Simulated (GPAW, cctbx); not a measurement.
# TiAl: deformation density and structure factors from DFT

Question: by how much does bonding change the X-ray structure factors of TiAl, how firmly does DFT give the change, and what does a routine refinement make of it?

**The experiment.** Quantitative convergent-beam electron diffraction near zone axes, 10 to 20 patterns a value, Debye–Waller factors refined with them and taken out (X. Sang, A. Kulovits, G. Wang and J. Wiezorek, arXiv:1210.6381 (2012)). Static X-ray structure factors in e per cell (indices of the two-atom cell; the paper's 001, 110, 111, 002 and 200 of the four-atom cell): 001 8.017 ± 0.007, 100 7.16 ± 0.04, 101 24.3 ± 0.01, 002 22.99 ± 0.04, 110 22.67 ± 0.01.

The cell is fixed at the measured lattice constants. All numbers below are calculated, apart from the measured values cited.

Structure: P4/mmm (no. 123), a = 2.8320 Å, b = 2.8320 Å, c = 4.0700 Å, α = 90.00°, β = 90.00°, γ = 90.00°.

```csv
atom,mult.,x,y,z
Ti1,1,0,0,0
Al1,1,1/2,1/2,1/2
```

## 1. The all-electron density

X-rays see the whole electron density, so the PAW density is rebuilt with its core regions. Subtracting spherical free atoms from the same code cancels the cores and leaves the deformation density Δρ, the part due to bonding.

Settings: PBE, 700 eV, 14×14×10 k-points (along the axes of the calculation cell), Fermi–Dirac width 0.05 eV; primitive cell of 2 atoms.

```console
$ OMP_NUM_THREADS=1 mpirun -n 4 gpaw python run.py > gpaw.log
```

```text
|iter:   1|       0s |  -11.416722 | +0.10 |       |
|iter:   2|       1s |  -11.372746 | -2.22 | -1.17 |
|iter:   3|       2s |  -11.229324 | -1.29 | -1.21 |
...
|iter:   7|       7s |  -11.236988c| -5.63 | -3.41 |
|iter:   8|       8s |  -11.236990c| -6.62 | -3.83 |
|iter:   9|      10s |  -11.236990c| -7.88c| -4.72c|
```

```text
grid (36, 36, 50)  electrons 35.000  moved by bonding 0.393 e
deformation density beyond 0.5 A of the nuclei: max 0.230, min -0.274 e/A^3
atom        x       y       z   Voronoi charge  moment
Ti1    0.0000  0.0000  0.0000      0.002       0.00
Al2    0.5000  0.5000  0.5000     -0.002       0.00
mean inner potential of superposed free atoms 20.810 V
total magnetic moment 0.000 muB
```

Deformation density in a plane through the shortest contact of the Ti atom at the origin, in 0.01 e/Å³ (clipped at ±99); x from -1.6 to 4.4 Å, y from 2.4 down to -2.4 Å:

```text
  2   1  -3 -21  30 -20  -3   1   1  -3 -20  30 -21  -3   1   2
  1   1  -3  -2   8  -2  -2   1   1  -2  -2   8  -2  -3   1   1
  2   2   1   2   4   2   1   2   2   1   2   4   2   1   2   2
  2   2   1   2   4   2   1   2   2   1   2   4   2   1   2   2
  1   1  -3  -2   9  -3  -3   1   1  -3  -3   9  -2  -3   1   1
  2   2  -2 -23   . -22  -2   2   2  -2 -22   . -23  -2   2   2
  4   4  10   .   .   .   9   4   4   9   .   .   .  10   4   4
  2   2  -2 -23   . -22  -2   2   2  -2 -22   . -23  -2   2   2
  1   1  -3  -2   9  -3  -3   1   1  -3  -3   9  -2  -3   1   1
  2   2   1   2   4   2   1   2   2   1   2   4   2   1   2   2
  2   2   1   2   4   2   1   2   2   1   2   4   2   1   2   2
  1   1  -3  -2   8  -2  -2   1   1  -2  -2   8  -2  -3   1   1
  2   1  -3 -21  30 -20  -3   1   1  -3 -20  30 -21  -3   1   2
```

Atoms in or within 0.15 Å of the plane: Ti (2.8, 0.0), Ti (0.0, 0.0) Å. Dots mark points within about 0.45 Å of a nucleus; large values next to them are atomic features.

Hardly any net charge crosses the Voronoi midplanes, which need not mean no transfer: free-atom tails already reach into the neighbours' cells. Along the shortest contact from the Ti atom at the map's origin, Ti–Ti at 2.83 Å, Δρ is +0.04 e/Å³ at the midpoint; the highest value on the line, +0.26, lies at the edge of the range, 0.5 Å from Ti, and is an atomic rather than a bond feature: little piles up between the atoms, as is usual in a metallic crystal, which this run finds. At the midpoints of other shortest contacts it is +0.02 (Al–Al, 2.83 Å) and +0.01 (Ti–Al, 2.85 Å) e/Å³. Point values carry grid noise of about 0.01 e/Å³. The run needed 9 iterations, 15 s on 4 cores of Arm Neoverse V2 (shared host), peak memory 0.76 GiB.

## 2. From the density to structure factors

The Fourier components of Δρ, added to those of the free atoms, give the static X-ray structure factors; the Mott–Bethe relation turns them into the Fourier components V of the potential that fast electrons feel.

```text
static structure factors of the conventional cell: F in electrons, V (Mott-Bethe) in volts
   h  k  l      d  |F| table  |F| free   |F| DFT   change   |V| free  |V| DFT  change %
   0  0  1  4.0700     7.910     7.895     8.008    0.112     2.569    2.308    -10.2
   1  0  0  2.8320     7.224     7.163     7.086   -0.077     2.069    2.155      4.2
   1  0  1  2.3246    24.523    24.471    24.322   -0.150     7.989    8.103      1.4
   0  0  2  2.0350    23.211    23.161    23.040   -0.121     6.884    6.954      1.0
   1  1  0  2.0025    23.046    22.998    22.772   -0.226     6.758    6.886      1.9
   1  1  1  1.7968     5.658     5.646     5.621   -0.026     1.520    1.532      0.8
   1  0  2  1.6526     5.288     5.291     5.348    0.057     1.422    1.400     -1.5
   1  1  2  1.4273    19.257    19.237    19.248    0.011     4.509    4.506     -0.1
   2  0  0  1.4160    19.161    19.141    19.241    0.100     4.465    4.437     -0.6
   0  0  3  1.3567     4.415     4.446     4.441   -0.005     1.177    1.178      0.1
   2  0  1  1.3374     4.355     4.388     4.401    0.013     1.158    1.155     -0.3
   2  1  0  1.2665     4.137     4.176     4.106   -0.070     1.087    1.102      1.4
```

The largest X-ray change is -0.23 e on 110, 1.0 % of |F|. For electrons V goes as (Z − F)/g², so a change of F counts against Z − F, which is small at low angle and wherever the atoms' terms cancel: |V| of 001 moves by -10.2 % (2.57 to 2.31 V) against +1.4 % in |F|. The last three rows still change by up to 0.07 e; the table stops while the angles are still low. The tabulated Hartree–Fock atoms differ from the free DFT atoms by up to 0.06 e, so the choice of reference atom matters too.

Against the measurement (e per cell):

| hkl | measured | s.u. | free atoms | PBE | error |
| --- | --- | --- | --- | --- | --- |
| 001 | 8.017 | 0.007 | 7.895 | 8.008 | -0.009 |
| 100 | 7.16 | 0.04 | 7.163 | 7.086 | -0.074 |
| 101 | 24.3 | 0.01 | 24.471 | 24.322 | +0.022 |
| 002 | 22.99 | 0.04 | 23.161 | 23.040 | +0.050 |
| 110 | 22.67 | 0.01 | 22.998 | 22.772 | +0.102 |

R = Σ|ΔF|/ΣF goes from 0.93 % for free atoms to 0.30 % with bonding; the worst miss is 110, +0.102 e, 10.2 s.u.

## 3. Which functional?

The same geometry is run with other functionals, to see whether the bonding signal is larger than the spread between approximations. Free atoms are LDA for LDA and PBE otherwise; meta-GGAs and hybrids keep PBE cores. Any other changed setting is in the row's label.

```
   run  ΔF 110 (e)  ΔF 101 (e)  ΔF 002 (e)  q(Al) (e)  moved (e)  R vs measured (%)  time
   PBE      -0.226      -0.150      -0.121     -0.002      0.393               0.30  15 s
   LDA      -0.218      -0.139      -0.120     +0.003      0.374               0.29  14 s
  RPBE      -0.228      -0.156      -0.120     -0.005      0.409               0.29  16 s
revPBE      -0.228      -0.155      -0.120     -0.004      0.405               0.29  15 s
  SCAN      -0.270      -0.174      -0.117     -0.011      0.448               0.26  50 s
r2SCAN      -0.259      -0.184      -0.128     -0.015      0.449               0.27  43 s
```

At the base's settings ΔF(110) spans -0.270 to -0.218 e, a spread of 23 % of the PBE value; over the three listed reflections the spread is at most 30 %, so the sign holds and the size hangs on the functional. Against experiment the order is SCAN (0.26 %), r2SCAN (0.27 %), LDA (0.29 %) and RPBE (0.29 %), last PBE (0.30 %). The mean s.u. is 0.13 % on the same scale. Times are from shared hosts.

## 4. Refining ordinary atoms against data with bonding

Routine crystallography fits spherical atoms. To see the bias, intensities are simulated from tabulated atoms plus the DFT change ΔF, so that bonding alone can misfit (2140 reflections of the full sphere, merged to the counts below, to 0.4 Å, 1 % proportional noise plus counting noise, assumed isotropic U as listed, Δρ smeared by the mean U) and refined with cctbx over different ranges.

```
                    range  data      R1  GooF  U Ti1 (true 0.0051)  U Al1 (true 0.006)  largest shift (Å)  Δρ max, min (e/Å³)
                 all data   199  0.0044  1.33               0.0051              0.0060             0.0000         0.24, -0.21
 low resolution, d > 0.84    30  0.0044  1.94               0.0050              0.0056             0.0000         0.07, -0.07
     high order, d < 0.75   159  0.0042  1.11               0.0051              0.0060             0.0000         0.21, -0.19
occupancies free, d > 0.7    45  0.0044  1.82               0.0050              0.0058             0.0000         0.08, -0.10
```

With all data GooF is 1.33, so the misfit of spherical atoms stands above the noise; the top residual peak lies 0.50 Å from Ti and 2.34 Å from Ti. No U is off by more than 3 s.u. at low resolution. Symmetry fixes every coordinate, so the shifts are zero by construction. With Ti1 held at 1 and the scale free, the other occupancies refine to Al1 1.000(0.002), within three s.u. of full.

## 5. Answer

Bonding moves 0.39 e in the primitive cell of TiAl and changes the structure factors of the conventional cell in the table above by at most 0.23 e (110, 1.0 %), and among reflections above 2 % of the strongest by up to 1.7 % (210). That takes R against the measured values from 0.93 to 0.30 %, though 100 gets worse. The shortest bond, Ti–Ti, has Δρ = +0.04 e/Å³ at its midpoint, with no localised bond charge. At the base's settings ΔF(110) spans -0.270 to -0.218 e, a spread of 23 % of the PBE value; over the three listed reflections the spread is at most 30 %, so the sign holds and the size hangs on the functional. With all data GooF is 1.33, so the misfit of spherical atoms stands above the noise. Limits: static density, frozen cores, no spin–orbit coupling.

[Outputs are excerpts: Python notices, other lines and further rows are left out; steps that failed or that the build refused (PBEsol, TPSS) are not shown.]

[Logs are printed without paths, hosts, clocks, repeated set-up lines and the standing remarks that a program may print on its own settings, such as how far it seeks lower states.]
